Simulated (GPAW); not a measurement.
# Li K ELNES/XANES of LiYMo3O8 (P3m1) from DFT

What does one-electron theory with a core hole give for the Li K edge of LiYMo3O8 (P3m1)?

Program: GPAW 26.7.0. Level of theory: X-ray absorption from dipole matrix elements to empty bands, plane-wave PAW LDA. Results are calculated unless marked as measured.

## 1. Starting point

It takes space group P3m1 (No. 156, trigonal). The conventional cell has a = 6.282 Å, b = 6.282 Å, c = 4.963 Å, α = 90.00°, β = 90.00°, γ = 120.00°. Nearest to Mo lie 6 O at 2.05 to 2.11 Å. Nearest to Y lie 6 O at 2.36 to 2.37 Å. Nearest to O lie 1 Li at 1.94 Å and 2 Mo at 2.11 Å and 1 Y at 2.37 Å. O has 3 Mo at 2.08 Å nearest. Nearest to O lie 2 Mo at 2.05 Å and 1 Y at 2.36 Å. O has 1 Li at 1.77 Å and 3 Mo at 2.11 Å nearest. Farther neighbours and most contacts between anions are not listed.

Structure file:

```
Mo Y O Li
1.0
     6.28156    0.00000    0.00000
    -3.14078    5.43999    0.00000
     0.00000    0.00000    4.96266
Mo Y O Li
3 1 8 1
Direct
  0.16935 0.83065 0.24755
  0.66130 0.83065 0.24755
  0.16935 0.33870 0.24755
  0.66667 0.33333 0.74801
  0.84747 0.15253 0.48237
  0.84747 0.69493 0.48237
  0.30507 0.15253 0.48237
  0.33333 0.66667 0.46472
  0.49601 0.50399 0.04172
  0.49601 0.99203 0.04172
  0.00797 0.50399 0.04172
  0.00000 0.00000 0.04063
  0.00000 0.00000 0.68370
```

## 2. Ground state of the crystal

A plain self-consistent run shows whether there is a gap, which decides the set-up of the core-hole run.

The input, scf.py:

```python
import numpy as np
from ase import Atoms
from ase.parallel import parprint, paropen
from gpaw import GPAW, PW, FermiDirac, Mixer, MixerDif, setup_paths
from gpaw.test import gen
setup_paths.insert(0, '.')
gen('Li', name='nch1s', xcname='LDA', corehole=(1, 0, 0), write_xml=True)
from gpaw.mpi import world
world.barrier()

atoms = Atoms('Mo3YO8Li',
    cell=[[6.28155594, 0, 0],
     [-3.14077797, 5.43998702, 0],
     [0, 0, 4.962656]],
    scaled_positions=[[0.16935, 0.83065, 0.247554],
     [0.6613, 0.83065, 0.247554],
     [0.16935, 0.3387, 0.247554],
     [0.66666667, 0.33333333, 0.748008],
     [0.8474655, 0.1525345, 0.48237],
     [0.8474655, 0.694931, 0.48237],
     [0.305069, 0.1525345, 0.48237],
     [0.33333333, 0.66666667, 0.464725],
     [0.4960125, 0.5039875, 0.041725],
     [0.4960125, 0.992025, 0.041725],
     [0.007975, 0.5039875, 0.041725],
     [0, 0, 0.040627],
     [0, 0, 0.683695]],
    pbc=True)
atoms.calc = calc = GPAW(legacy_gpaw=True, mode=PW(500, force_complex_dtype=True), xc='LDA', setups={12: 'nch1s'},
    kpts={'size': (5, 5, 5), 'gamma': True}, occupations=FermiDirac(0.05),
    charge=0, mixer=Mixer(0.1, 5, 50), maxiter=150,
    convergence={'density': 0.0001, 'eigenstates': 1e-6}, txt='scf.txt')
energy = atoms.get_potential_energy() + calc.get_reference_energy()
ef = calc.get_fermi_level()
out = dict(energy=energy, fermi=ef, forces=atoms.get_forces().tolist())
parprint(f'all-electron energy {energy:.4f} eV, Fermi level {ef:.4f} eV')
ev = np.array([[calc.get_eigenvalues(k, s) for k in range(len(calc.get_ibz_k_points()))] for s in range(calc.get_number_of_spins())])
out['homo'], out['lumo'], out['counts'] = ev[ev < ef].max(), ev[ev > ef].min(), sorted(set((ev < ef).sum((0, 2)).tolist()))
out['filled'] = (ev[:, 0] < ef).sum(1).tolist()
import json
with paropen('out.json', 'w') as f:
    json.dump(out, f)
```

The run is started by

```sh
OMP_NUM_THREADS=1 mpirun -n 4 gpaw python scf.py
```

Numbers of over 12 decimals in the logs are rounded to 6 here.

What it wrote:

```text
Input parameters:
  convergence: {density: 0.0001,
                eigenstates: 1e-06}
  kpts: {gamma: True,
         size: (5, 5, 5)}
  maxiter: 150
  mixer: {backend: pulay,
          beta: 0.1,
          method: separate,
          nmaxold: 5,
          weight: 50}
  mode: {ecut: 500.0,
         force_complex_dtype: True,
         name: pw}
  occupations: {fixmagmom: False,
                name: fermi-dirac,
                width: 0.05}
  setups: {12: nch1s}

Initialize ...

[... PAW data sets ...]

Reference energy: -438470.198887  # eV

Spin-paired calculation

[... convergence settings ...]
Symmetries present (total): 6
  [... symmetry matrices ...]

125 k-points: 5 x 5 x 5 Monkhorst-Pack grid
19 k-points in the irreducible part of the Brillouin zone
       k-points in crystal coordinates                weights
   0:     0.00000000    0.00000000    0.00000000          1/125
   1:     0.00000000    0.00000000    0.20000000          2/125
   2:     0.00000000    0.00000000    0.40000000          2/125
   3:     0.20000000    0.00000000   -0.40000000          6/125
   4:     0.20000000    0.00000000   -0.20000000          6/125
   5:     0.20000000    0.00000000    0.00000000          6/125
   6:     0.20000000    0.00000000    0.20000000          6/125
   7:     0.20000000    0.00000000    0.40000000          6/125
   8:     0.40000000   -0.20000000    0.00000000          6/125
   9:     0.40000000   -0.20000000    0.20000000         12/125
          ...
  18:     0.40000000    0.40000000    0.40000000         12/125

Wave functions: Plane wave expansion
  Cutoff energy: 500.000 eV
  Number of coefficients (min, max): 4270, 4387
  Pulay-stress correction: 0.000000 eV/Ang^3 (de/decut=0.000000)
  Using FFTW library
  Wavefunction extrapolation:
    Improved wavefunction reuse through dual PAW basis

Occupation numbers: Fermi-Dirac:
  width: 0.0500  # eV

Eigensolver
   Davidson(niter=2)

Densities:
  Coarse grid: 35*35*27 grid
  Fine grid: 70*70*54 grid
  Total Charge: 0.000000

Density mixing:
  Method: separate
  Backend: pulay
  Linear mixing parameter: 0.1
  old densities: 5
  Width of damping distribution: 1.1
  Damping of long wavelength oscillations: 50

[... Hamiltonian set-up ...]
Number of atoms: 13
Number of atomic orbitals: 88
Number of bands in calculation: 66
Number of valence electrons: 102
Bands to converge: occupied

... initialized

Initializing position-dependent things.

Density initialized from atomic densities
Creating initial wave functions:
  66 bands from LCAO basis set

             O      YO
          Mo      Mo
           Li  O        O
            Mo
         O       O
           O

Atomic positions and initial magnetic moments

Positions:
   0 Mo    -1.545106    4.518725    1.228525    ( 0.0000,  0.0000,  0.0000)
   1 Mo     1.545106    4.518725    1.228525    ( 0.0000,  0.0000,  0.0000)
   2 Mo     0.000000    1.842524    1.228525    ( 0.0000,  0.0000,  0.0000)
   3 Y      3.140778    1.813329    3.712106    ( 0.0000,  0.0000,  0.0000)
   4 O      4.844325    0.829786    2.393836    ( 0.0000,  0.0000,  0.0000)
   5 O      3.140778    3.780416    2.393836    ( 0.0000,  0.0000,  0.0000)
   6 O      1.437231    0.829786    2.393836    ( 0.0000,  0.0000,  0.0000)
[...]
10 O     -1.532817    2.741685    0.207067    ( 0.0000,  0.0000,  0.0000)
  11 O      0.000000    0.000000    0.201618    ( 0.0000,  0.0000,  0.0000)
  12 Li     0.000000    0.000000    3.392943    ( 0.0000,  0.0000,  0.0000)

Unit cell:
           periodic     x           y           z      points  spacing
  1. axis:    yes    6.281556    0.000000    0.000000    35     0.1554
  2. axis:    yes   -3.140778    5.439987    0.000000    35     0.1554
  3. axis:    yes    0.000000    0.000000    4.962656    27     0.1838

  Lengths:   6.281556   6.281556   4.962656
  Angles:   90.000000  90.000000 120.000000

Effective grid spacing dv^(1/3) = 0.1724

iter:   1  -136.699601
iter:   2  -124.342906   -0.44  -0.93
iter:   3  -116.829151   +0.11  -1.05
iter:   4  -116.875465   -1.39  -1.40
iter:   5  -117.649083   -1.51  -1.35
iter:   6  -116.253672   -0.66  -1.38
iter:   7  -115.794505   -2.07  -1.84
iter:   8  -115.793329   -3.21  -2.07
iter:   9  -115.779380c  -2.84  -2.36
iter:  10  -115.777720c  -3.38  -2.82
iter:  11  -115.776892c  -3.73  -2.86
iter:  12  -115.776088c  -4.44  -3.03
iter:  13  -115.776043c  -4.90  -3.47
iter:  14  -115.776008c  -5.54  -3.60
iter:  15  -115.775996c  -5.57  -3.71
iter:  16  -115.775996c  -6.27c -4.04c

Converged after 16 iterations.

Dipole moment: (-13.705123, 7.912657, -27.180910) |e|*Ang

Energy contributions relative to reference atoms: (reference = -438470.198887)

Kinetic:        -41.299583
Potential:       +7.848417
External:        +0.000000
XC:             -81.178115
Entropy (-ST):   -0.129927
Local:           -1.081751
SIC:             +0.000000
--------------------------
Free energy:   -115.840959
Extrapolated:  -115.775996

Showing only first 2 kpts
 Kpt  Band  Eigenvalues  Occupancy
  0    49      5.62725    2.00000
  0    50      6.46240    1.87891
  0    51      6.65132    0.52363
  0    52      6.65136    0.52335

  1    49      5.67012    2.00000
  1    50      6.49915    1.76301
  1    51      6.68563    0.30306
  1    52      6.68567    0.30285

Fermi level: 6.59949

No gap
No difference between direct/indirect transitions

Forces in eV/Ang:
  0 Mo    1.29093   -0.74532    0.13730
  1 Mo   -1.29093   -0.74532    0.13730
  2 Mo   -0.00000    1.49064    0.13730
  3 Y     0.00000    0.00000    0.11097
  4 O     0.22175   -0.12803   -0.46828
  5 O     0.00000    0.25605   -0.46828
  6 O    -0.22175   -0.12803   -0.46828
[...]
10 O    -0.07986   -0.04610    0.10809
 11 O     0.00000    0.00000    1.07565
 12 Li   -0.00000    0.00000   -0.22596
Scalar-relativistic atomic LDA calculation for Li (Lithium, Z=3)
Core hole in 1s state (1s occupation: 2.0)
300 radial gridpoints.
|------------------------------------------------|
|------------------------------------------------|
[... the atom generator's iteration count ...]

Energy contributions:
-------------------------
Kinetic:       +7.239206
XC:            -1.652020
Potential:    -12.922674
-------------------------
Total:         -7.335488

state      eigenvalue         ekin         rmax
-----------------------------------------------
1s^2.0 :    -1.878344     3.502985        0.365
2s^1.0 :    -0.105610     0.233235        3.124
2p^0.0 :    -0.041382     0.137004        3.898
-----------------------------------------------
(units: Bohr and Hartree)

Generating PAW setup
Kinetic energy of the core from tauc = 7.006868
Cutoffs:
rc(s)=2.000
rc(p)=2.000
rc(d)=2.000
rc(vbar)=1.800
rc(comp)=2.000
rc(nct)=2.000

Kinetic energy of the core states: 7.005971
Charge: 0.0
Core electrons: 2.0
Valence electrons: 1.0
Pseudo-core charge: 0.168869
Shape function alpha=2.500
Pseudo-electron charge 1.164086
state    eigenvalue         norm
--------------------------------
2s(1) :    -0.105610     0.995217
*s    :     0.894390
2p(0) :    -0.041382     0.995581
*p    :     0.958618
*d    :     0.000000
--------------------------------

Diagonalizing with gridspacing h=0.050

state   all-electron     PAW
-------------------------------
2s:      -0.105610    -0.105589
2p:      -0.041382    -0.041286
*d:                    0.026692
*f:                    0.061621
-------------------------------
all-electron energy -438585.9749 eV, Fermi level 6.5995 eV
```

It took 34 s on 4 MPI ranks of Intel Xeon Platinum 8488C (Sapphire Rapids), shared host; peak memory 0.31 GiB.

The mesh shows no gap, so the system is treated as a metal and the core electron is put at the Fermi level (neutral cell).

## 3. Cell without a hole, the energy reference

The photon energy needs a difference of total energies, so the cell and mesh of the coming hole run are first run without a hole.

This run holds the same structure in another cell (a 6.282 → 4.963 Å, c 4.963 → 6.282 Å, α 90.0 → 60.0°, γ 120.0 → 90.0°).

The input, scf.py:

```python
import numpy as np
from ase import Atoms
from ase.parallel import parprint, paropen
from gpaw import GPAW, PW, FermiDirac, Mixer, MixerDif, setup_paths
from gpaw.test import gen
setup_paths.insert(0, '.')
gen('Li', name='nch1s', xcname='LDA', corehole=(1, 0, 0), write_xml=True)
from gpaw.mpi import world
world.barrier()

atoms = Atoms('Mo3YO8Li',
    cell=[[0, 0, -4.962656],
     [3.14077797, -5.43998702, 0],
     [-3.14077797, -5.43998702, 0]],
    scaled_positions=[[0.752446, 0.3387, 0.83065],
     [0.752446, 0.83065, 0.3387],
     [0.752446, 0.83065, 0.83065],
     [0.251992, 0.33333333, 0.33333333],
     [0.51763, 0.694931, 0.1525345],
     [0.51763, 0.1525345, 0.1525345],
     [0.51763, 0.1525345, 0.694931],
     [0.535275, 0.66666667, 0.66666667],
     [0.958275, 0.992025, 0.5039875],
     [0.958275, 0.5039875, 0.5039875],
     [0.958275, 0.5039875, 0.992025],
     [0.959373, 0, 0],
     [0.316305, 0, 0]],
    pbc=True)
atoms.calc = calc = GPAW(legacy_gpaw=True, mode=PW(500, force_complex_dtype=True), xc='LDA', setups={12: 'nch1s'},
    kpts={'size': (5, 5, 5), 'gamma': True}, occupations=FermiDirac(0.1),
    charge=0, mixer=Mixer(0.1, 5, 50), maxiter=150,
    convergence={'density': 0.0001, 'eigenstates': 1e-6}, txt='scf.txt')
energy = atoms.get_potential_energy() + calc.get_reference_energy()
ef = calc.get_fermi_level()
out = dict(energy=energy, fermi=ef, forces=atoms.get_forces().tolist())
parprint(f'all-electron energy {energy:.4f} eV, Fermi level {ef:.4f} eV')
ev = np.array([[calc.get_eigenvalues(k, s) for k in range(len(calc.get_ibz_k_points()))] for s in range(calc.get_number_of_spins())])
out['homo'], out['lumo'], out['counts'] = ev[ev < ef].max(), ev[ev > ef].min(), sorted(set((ev < ef).sum((0, 2)).tolist()))
out['filled'] = (ev[:, 0] < ef).sum(1).tolist()
import json
with paropen('out.json', 'w') as f:
    json.dump(out, f)
```

What it wrote:

```text
Input parameters:
  convergence: {density: 0.0001,
                eigenstates: 1e-06}
  kpts: {gamma: True,
         size: (5, 5, 5)}
  maxiter: 150
  mixer: {backend: pulay,
          beta: 0.1,
          method: separate,
          nmaxold: 5,
          weight: 50}
  mode: {ecut: 500.0,
         force_complex_dtype: True,
         name: pw}
  occupations: {fixmagmom: False,
                name: fermi-dirac,
[...]
2s(1) :    -0.105610     0.995217
*s    :     0.894390
2p(0) :    -0.041382     0.995581
*p    :     0.958618
*d    :     0.000000
--------------------------------

Diagonalizing with gridspacing h=0.050

state   all-electron     PAW
-------------------------------
2s:      -0.105610    -0.105589
2p:      -0.041382    -0.041286
*d:                    0.026692
*f:                    0.061621
-------------------------------
all-electron energy -438586.0041 eV, Fermi level 6.5806 eV
[key lines of the parts left out:]
Converged after 16 iterations.
Dipole moment: (-0.000000, -15.832044, -27.177010) |e|*Ang
Free energy:   -116.006186
Fermi level: 6.58063
```

The job ended after 34 s (4 MPI ranks; peak memory 0.31 GiB).

Reference energy: -438586.004 eV with the cores included.

(Part 1 of 2 ends here.)

[Banner, clock and machine lines of the logs are left out without a mark of their own.]

[Logs are printed without paths, hosts, clocks, repeated set-up lines and the standing remarks that a program may print on its own settings, such as how far it seeks lower states.]

[Hosts, paths, dates, database ids (printed as entryN), source tags and the programs' standing remarks are cut or masked in the printed files.]

[Lists of maxima count a maximum above −3 eV only where it reaches 4 % of the highest in the window and stands out from its surroundings by 2 % of it (1.5 % where it reaches 55 %); shoulders and weaker maxima are passed over, and of the rest the first, up to two pre-edge ones and the few strongest are named.]
